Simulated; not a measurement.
# MnHg: exchange against strain, a fit and a prediction

One exchange coupling of MnHg was computed for several values of isotropic strain. Fit a simple law to all rows but one, and predict the row left out.

Program: an electronic-structure code. Level of theory: PBEsol; plane-wave spin-polarised DFT, collinear, PAW, exchange couplings from one run's states; PAW set soft_1. Results are calculated unless marked as measured.

In doubt: couplings from runs with rigid moments are approximate, which bears on exchange couplings and what follows from them.

**1. The starting structure**

It takes space group P4/mmm (No. 123, tetragonal). Conventional cell: a = 3.288 Å, b = 3.288 Å, c = 3.313 Å, α = 90.00°, β = 90.00°, γ = 90.00°. Nearest to Mn lie 8 Hg at 2.85 Å. Nearest to Hg lie 8 Mn at 2.85 Å. Farther neighbours are not listed.

**2. The reference run**

File input.yaml:

```yaml
crystal:
  lattice:
    - [6.576, 0.0, 0.0]
    - [3.288, 3.288, 0.0]
    - [3.288, 0.0, 3.313]
  atoms:
    - { symbol: Mn, position: [0.75, 0.5, 0.5], spin: 3.8 }
    - { symbol: Mn, position: [0.25, 0.5, 0.5], spin: -3.8 }
    - { symbol: Hg, position: [0.0, 0.0, 0.0] }
    - { symbol: Hg, position: [0.5, 0.0, 0.0] }
magnetization:
  spin_polarized: true
kpoints:
  mp_grid: { grid: [6, 12, 12] }
  band_path:
    path:
      - [0.0, 0.0, 0.0]
      - [1.0, 0.5, 0.5]
      - [1.0, 0.5, 0.75]
      - [0.5, 0.0, 0.5]
      - [0.0, 0.0, 0.0]
      - [0.0, 0.0, 0.5]
      - [0.2537587797, 0.0, 0.6268793899]
    npoints: 11
hamiltonian:
  xc: pbesol
  pseudopotentials: { kind: paw, paw: { folder: soft_1 }, xc_functional: pbe }
scf:
  occupations: { method: fermi_dirac, width: 0.1 }
  lower_state_search: "off"
output:
  write_bands: true
  eigenstates:
    nscf_kmesh: { grid: [6, 12, 12] }
    top_band: c70
    exchange_couplings: { magnetic: [{ species: Mn }], moments: rigid }
checkpoint:
  read: ground.run
```

Launch:

```bash
$ dft run input.yaml --threads 4 --pin off --max-ram 8192MiB --backend cpu --events-out ev --progress --plain --runs-dir out
```

Numbers of over 12 decimals in the logs are rounded to 6 here.

What it wrote:

```text
[...]
k-point 0 ↑: bands = [... 31 lower, 13.8183, 16.4751, 16.4751, 16.4841, 16.7946, 17.4509, 17.4530, 21.0518, ... 8 higher]
  k-point 1 ↑: bands = [... 31 lower, 13.8101, 16.0611, 16.3750, 16.3750, 17.3487, 17.3930, 17.4426, 20.2780, ... 8 higher]
  k-point 2 ↑: bands = [... 31 lower, 13.7770, 15.7342, 16.1164, 16.1164, 16.9820, 17.4143, 18.0700, 19.0596, ... 8 higher]
  k-point 99 ↓: bands = [... 31 lower, 13.8292, 14.4453, 14.4821, 16.4212, 16.9502, 17.0918, 17.5299, 17.6487, ... 8 higher]
[key lines of the parts left out:]
SCF converged after 2 iterations
Magnetization: 0.0000 μB (35.0000 up, 35.0000 down)
Free energy (F): -35076.268628 eV
Fermi energy:    16.361373 eV
```

Elapsed: 53 s, on 4 threads of Arm Neoverse V1, shared host; peak memory 1 GiB; 3.5 min of CPU time.

The state is antiferromagnetic, the couplings are taken by the formula for rigid moments, and E = −Σ J_ij e_i·e_j over ordered pairs of unit vectors. The series follows the Mn–Mn pairs at 4.65 Å that are the strongest in this run. The other runs scale the cell and the atoms with it by 1 + ε, without relaxing, and converge the same order anew.

**3. The series**

| strain ε (%) | J (meV) | mean-field temperature (K) | largest moment (μB) | cheapest rotation on the mesh | gap |
| --- | --- | --- | --- | --- | --- |
| -4 | 10.77 | 824 | 3.51 | negative | none |
| -2 | 9.758 | 737 | 3.69 | negative | none |
| -1 | ? | ? | ? | ? | ? |
| 0 | 8.645 | 653 | 3.84 | negative | none |
| +1 | 8.091 | 612 | 3.91 | negative | none |
| +2 | 7.542 | 573 | 3.97 | negative | none |
| +4 | 6.464 | 497 | 4.09 | negative | none |

The cheapest rotation is the lowest energy of a small turn of the moments; a negative one marks a state that is not the lowest by its couplings. Wanted: J at strain ε = -1 %.

**4. The fit**

J is a net of several terms, and no law is assured; as a first guess try a power of the distance, |J| ∝ d^(−n), a straight line of ln|J| against ln(1 + ε): ln|J| = a + b ln(1 + ε), with n = −b.

| x = ln(1 + ε) | y = ln\|J\| | x − x̄ | y − ȳ | fit |
| --- | --- | --- | --- | --- |
| -0.04082 | 2.377 | -0.0421 | 0.245 | 2.399 |
| -0.02020 | 2.278 | -0.0215 | 0.147 | 2.268 |
| 0 | 2.157 | -0.00132 | 0.0254 | 2.140 |
| 0.009950 | 2.091 | 0.00863 | -0.0408 | 2.077 |
| 0.01980 | 2.020 | 0.0185 | -0.111 | 2.014 |
| 0.03922 | 1.866 | 0.0379 | -0.265 | 1.891 |

With x̄ = 0.001325 and ȳ = 2.132, least squares gives b = Σ(x − x̄)(y − ȳ)/Σ(x − x̄)² = -6.347 and a = ȳ − b x̄ = 2.140. At x = -0.01005 the line gives y = 2.204, so J = 9.06 meV.

**5. Outcome**

```yaml
j_predicted_by_the_fit: 9.06 meV
j_of_the_withheld_run: 9.20 meV
mean_field_temperature_of_the_withheld_run: 695 K
largest_moment_of_the_withheld_run: 3.77 μB
its_cheapest_rotation_and_gap: negative, none
```

What this shows: The fit predicts 9.06 meV, and the withheld run gave 9.20 meV: a miss of 1.6 %. The line holds the rows used within 3 % of J. The mean exponent is n = 6.3; between neighbouring rows it runs from 4.8 to 7.9. In 7 of the 7 runs the program gave no Tyablikov temperature (state not lowest). In every row the state is not the lowest by its own couplings, so another order may lie lower. Where the cheapest rotation is negative the state is not the lowest by its own couplings, or nearly so, and the mean-field temperature can be that of another order; the fit is made on J alone. At constrained moments the reference run gives 9.39 meV for these pairs.

What this leaves open: Computed site moments are counted inside spheres whose size follows the cell. Couplings at rigid moments can miss size and sign. Atoms were strained with the cell and not relaxed. Temperatures are mean-field values for classical spins, which lie above the model's own transition. Against total energies, these couplings put the other orders at 54 meV («antiferro q=(0,1/2,0) +−», self-consistent 55), 54 meV («antiferro q=(0,0,1/2) +−», self-consistent 55), 15 meV («ferro +», self-consistent 101) and 168 meV («antiferro q=(1/2,1/2,0) +−», self-consistent 165) a magnetic atom above «antiferro q=(1/2,1/2,1/2) +−» (free energies at a smearing of 0.1 eV; pairs out to 11.9 Å, the last 1 Å of which moves the sums by up to 5.7 meV; q in fractions of the reciprocal vectors of the smallest cell). The cell is a database entry; whether it is the phase that this substance takes at low temperature was not checked, so the results belong to this structure alone. Left out of this account: 1 Monte Carlo run that failed a check (kept pairs that miss the full mean field or do not join the spins in all directions, a cold end out of equilibrium, or a doubtful anisotropy). The program's own search for lower states was off in the run that this rests on.

[Logs and program files are shortened in this print: banners, set-up blocks, solver, clock and traceback lines can be left out without a mark of their own.]

[Logs are printed without paths, hosts, clocks, repeated set-up lines and the standing remarks that a program may print on its own settings, such as how far it seeks lower states.]

[Hosts, paths, dates, database ids (printed as entryN), source tags and the programs' standing remarks are cut or masked in the printed files.]

[Where a cell is said to come from a database of computed structures, the database is the Materials Project.]
